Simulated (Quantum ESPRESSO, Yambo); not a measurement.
# A GW run on BN (Fmm2) in Yambo, with inputs changed, part 2 of 2

What do changed inputs do to GW on BN (Fmm2)?

Yambo 5.3.0; LDA and many-body steps on it, plane waves. Known limits of the many-body steps: not at the basis limit; coarse k mesh.

So far. Step 2 (Base): The gap on the mesh goes from 3.68 eV to 5.41 eV, a correction of +1.73 eV. Step 3 (More G vectors in the random integration): Against G0W0 in Yambo (6×6×6 mesh, 95 bands, screening to 231.3 eV, Godby-Needs plasmon pole), the gap moves by +0.007 eV.

**4. No random integration**

Level of this step: G0W0 on LDA, plane waves, norm-conserving pseudopotentials (Yambo).

File gw7.in:

```
HF_and_locXC
gw0
dyson
ppa
em1d
rim_cut
RandQpts= 0
RandGvec= 1 RL
EXXRLvcs= 72 Ry
VXCRLvcs= 288 Ry
Chimod= "HARTREE"
% BndsRnXp
 1 | 95 |
%
NGsBlkXp= 17 Ry
% LongDrXp
 1 | 1 | 1 |
%
% GbndRnge
 1 | 95 |
%
DysSolver= "n"
ExtendOut
PPAPntXp= 27.21138 eV
% QPkrange
 45 | 45 | 3 | 6 |
 13 | 13 | 3 | 6 |
 10 | 10 | 3 | 6 |
 1 | 1 | 3 | 6 |
%
```

On the command line:

```sh
> OMP_NUM_THREADS=1 mpirun -n 4 yambo -F gw7.in -J gw7,gw2_W -C gw7 > gw7.log
```

The log of the run:

```text
 Yambo, version 5.3.0

 [02] CORE Variables Setup
 =========================

  [... cell, symmetries and grids as in the set-up ...]

  [02.05] Energies & Occupations
  ==============================

  [X] === General ===
  [X] Electronic Temperature                        :  0.000000  0.000000 [eV K]
  [X] Bosonic    Temperature                        :  0.000000  0.000000 [eV K]
  [X] Finite Temperature mode                       : no
  [X] El. density                                   :  0.42210E+24 [cm-3]
  [X] Fermi Level                                   :  4.034550 [eV]

  [X] === Gaps and Widths ===
  [X] Conduction Band Min                           :  3.680383 [eV]
  [X] Valence Band Max                              :  0.000000 [eV]
  [X] Filled Bands                                  :   4
  [X] Empty Bands                                   :    5  227
  [X] Direct Gap                                    :  4.442459 [eV]
  [X] Direct Gap localized at k                     :  10
  [X] Indirect Gap                                  :  3.680383 [eV]
  [X] Indirect Gap between kpts                     :   45   13
  [X] Last valence band width                       :  4.042802 [eV]
  [X] 1st conduction band width                     :  5.561481 [eV]

 [03] Transferred momenta grid and indexing
 ==========================================

 IBZ Q-points                                      :   46
 BZ  Q-points                                      :  216

 K/Q-points units:
 rlu = crystal or reduced units; cc = cartesian coordinates; iku = interal k-units

 Q [ 1]         [rlu]:  0.000000  0.000000  0.000000
 Q [ 2]         [rlu]: -0.82778E-16 -0.27266E-16  0.16667
 Q [ 3]         [rlu]: -0.12939E-15 -0.46124E-16  0.33333
[...]
Q [ 8]         [rlu]:  0.11082E-15  0.16667     -0.33333
 Q [ 9]         [rlu]:  0.73880E-16  0.16667     -0.16667
 Q [10]         [rlu]: -0.11772E-15  0.33333      0.33333
     [... 34 further rows ...]
 Q [45]         [rlu]:  0.500000  0.333333 -0.166667
 Q [46]         [rlu]: -0.50000     -0.50000     -0.21554E-16

 [04] Dipoles
 ============

  [04.01] Setup: observables and procedures
  =========================================

 [05] Dynamic Dielectric Matrix (PPA)
 ====================================

   Sc/G bands                                       :    1   95
   Sc/G damping                                     :  0.100000 ev
   Sc bands terminator                              : no
   Sx RL components                                 :  1309

   QP @ state[ 1 ] K range                          :  1  1
   QP @ state[ 1 ] b range                          :   3   6
   QP @ state[ 2 ] K range                          :  10  10
   QP @ state[ 2 ] b range                          :   3   6
   QP @ state[ 3 ] K range                          :  13  13
   QP @ state[ 3 ] b range                          :   3   6
   QP @ state[ 4 ] K range                          :   45   45
   QP @ state[ 4 ] b range                          :   3   6
   GF energies kind                                 : Slater exchange(X)+Perdew & Wang(C)
   GF WF`s kind                                     : Slater exchange(X)+Perdew & Wang(C)
   Xs energies kind                                 : Slater exchange(X)+Perdew & Wang(C)
   Xs WF`s kind                                     : Slater exchange(X)+Perdew & Wang(C)

 [10] Game Over & Game summary
```

Numbers from this step:

```yaml
g0w0_gap_on_the_mesh: 5.410 eV
starting_gap_on_the_mesh: 3.680 eV
k_of_the_valence_top: -0.5, 0.3333, -0.1667
k_of_the_conduction_bottom: 0, -0.5, -0.5
least_direct_g0w0_gap_on_the_computed_points: 6.270 eV
z_at_the_valence_top: 0.8100
z_at_the_conduction_bottom: 0.8441
```

**5. One G vector of screening**

gw8.in, as its differences from gw7.in of step 4:

```diff
@@ -6,3 +6,3 @@
 rim_cut
-RandQpts= 0
+RandQpts= 1000000
 RandGvec= 1 RL
@@ -14,3 +14,3 @@
 %
-NGsBlkXp= 17 Ry
+NGsBlkXp= 1 RL
 % LongDrXp
```

On the command line:

```sh
> OMP_NUM_THREADS=1 mpirun -n 4 yambo -F gw8.in -J gw8 -C gw8 > gw8.log
```

The log of the run:

```text
 Yambo, version 5.3.0

 [02] CORE Variables Setup
 =========================

  [... cell, symmetries and grids as in the set-up ...]

  [02.05] Energies & Occupations
  ==============================

  [X] === General ===
  [X] Electronic Temperature                        :  0.000000  0.000000 [eV K]
  [X] Bosonic    Temperature                        :  0.000000  0.000000 [eV K]
  [X] Finite Temperature mode                       : no
  [X] El. density                                   :  0.42210E+24 [cm-3]
  [X] Fermi Level                                   :  4.034550 [eV]

  [X] === Gaps and Widths ===
  [X] Conduction Band Min                           :  3.680383 [eV]
  [X] Valence Band Max                              :  0.000000 [eV]
  [X] Filled Bands                                  :   4
  [X] Empty Bands                                   :    5  227
  [X] Direct Gap                                    :  4.442459 [eV]
  [X] Direct Gap localized at k                     :  10
  [X] Indirect Gap                                  :  3.680383 [eV]
  [X] Indirect Gap between kpts                     :   45   13
  [X] Last valence band width                       :  4.042802 [eV]
  [X] 1st conduction band width                     :  5.561481 [eV]

 [03] Transferred momenta grid and indexing
 ==========================================

 IBZ Q-points                                      :   46
 BZ  Q-points                                      :  216

 K/Q-points units:
 rlu = crystal or reduced units; cc = cartesian coordinates; iku = interal k-units

 Q [ 1]         [rlu]:  0.000000  0.000000  0.000000
 Q [ 2]         [rlu]: -0.82778E-16 -0.27266E-16  0.16667
 Q [ 3]         [rlu]: -0.12939E-15 -0.46124E-16  0.33333
[...]
Local XC kind (lXC) : Slater exchange(X)+Perdew & Wang(C)
  Non-Local XC kind (nlXC) : Hartree-Fock

  Corrections @ K [1] :  [eV]
 <3|nlXC|3> = -22.62063  0.75123E-17 <3|lXC|3> = -18.18891  0.000000
 <4|nlXC|4> = -22.65896  0.22292E-16 <4|lXC|4> = -18.20675  0.18882E-15
 <5|nlXC|5> = -4.060882 -0.25491E-17 <5|lXC|5> = -8.586310  0.000000
[...]
Corrections @ K [10] :  [eV]
[...]
Corrections @ K [13] :  [eV]
[...]
Corrections @ K [45] :  [eV]
[...]
<5|nlXC|5> = -5.813975 -0.50474E-17 <5|lXC|5> = -11.38521  0.000000
 <6|nlXC|6> = -4.814170  0.11514E-18 <6|lXC|6> = -11.26791 -0.47204E-16

 [08] Dyson equation: Newton solver
 ==================================

  [08.01] G0W0 (W PPA)
  ====================

  [  GW  ] Bands range     :    1   95
  [GW/PPA] G damping       :  0.100000 [eV]

[...]
QP @ state[ 3 ] K range:  13  13
  QP @ state[ 3 ] b range:   3   6
  QP @ state[ 4 ] K range:   45   45
  QP @ state[ 4 ] b range:   3   6

   Sc/G bands                                       :    1   95
   Sc/G damping                                     :  0.100000 ev
   Sc bands terminator                              : no
   Sx RL components                                 :  1309

   QP @ state[ 1 ] K range                          :  1  1
   QP @ state[ 1 ] b range                          :   3   6
   QP @ state[ 2 ] K range                          :  10  10
   QP @ state[ 2 ] b range                          :   3   6
   QP @ state[ 3 ] K range                          :  13  13
   QP @ state[ 3 ] b range                          :   3   6
   QP @ state[ 4 ] K range                          :   45   45
   QP @ state[ 4 ] b range                          :   3   6
   GF energies kind                                 : Slater exchange(X)+Perdew & Wang(C)
   GF WF`s kind                                     : Slater exchange(X)+Perdew & Wang(C)
   Xs energies kind                                 : Slater exchange(X)+Perdew & Wang(C)
   Xs WF`s kind                                     : Slater exchange(X)+Perdew & Wang(C)

 [11] Game Over & Game summary
```

The run ended normally, though the input holds a fault or crude settings.

The fault put into this input: one G vector of screening. It printed a gap of 6.23 eV, an artefact of the input.

**6. Side by side**

```tsv
run	mesh	bands	screening cutoff (eV)	DFT gap (eV)	gap on the mesh (eV)	direct (eV)
base	6×6×6	95	231.3	3.680	5.412	6.270
more G vectors in the random integration	6×6×6	95	231.3	3.680	5.419	6.277
no random integration	6×6×6	95	231.3	3.680	5.410	6.270
```

**7. Results**

```yaml
base: 5.412 eV
more_g_vectors_in_the_random_integration: 5.419 eV
no_random_integration: 5.410 eV
known_limits: not at the basis limit; coarse k mesh
```

In words: More G vectors in the random integration: +0.007 eV against base (keys changed: RandGvec and QpgFull; the shift is their joint effect). No random integration: −0.002 eV against base (keys changed: RandQpts). Bands and cutoff are finite, so the gap is not at the basis limit. The miss can reach some tenths of an eV and take either sign; the mesh is an error of its own. A denser mesh or path gives a starting gap of 3.61 eV: the GW mesh misses a band edge, so its gaps are not the fundamental one. The 6×6×6 mesh is coarse for this cell, which bears on the long-range parts of exchange and screening.

[Paths, hosts, dates, memory and timing lines, banners, echoed tables and standing remarks are left out of the program output.]

[Logs are printed without paths, hosts, clocks, repeated set-up lines and the standing remarks that a program may print on its own settings, such as how far it seeks lower states.]

[Runs of the session that timed out or met a known fault of the program may be left out.]

[Hosts, paths, dates, database ids (printed as entryN), source tags and the programs' standing remarks are cut or masked in the printed files.]

[This study's Quantum ESPRESSO runs used version 7.5.]
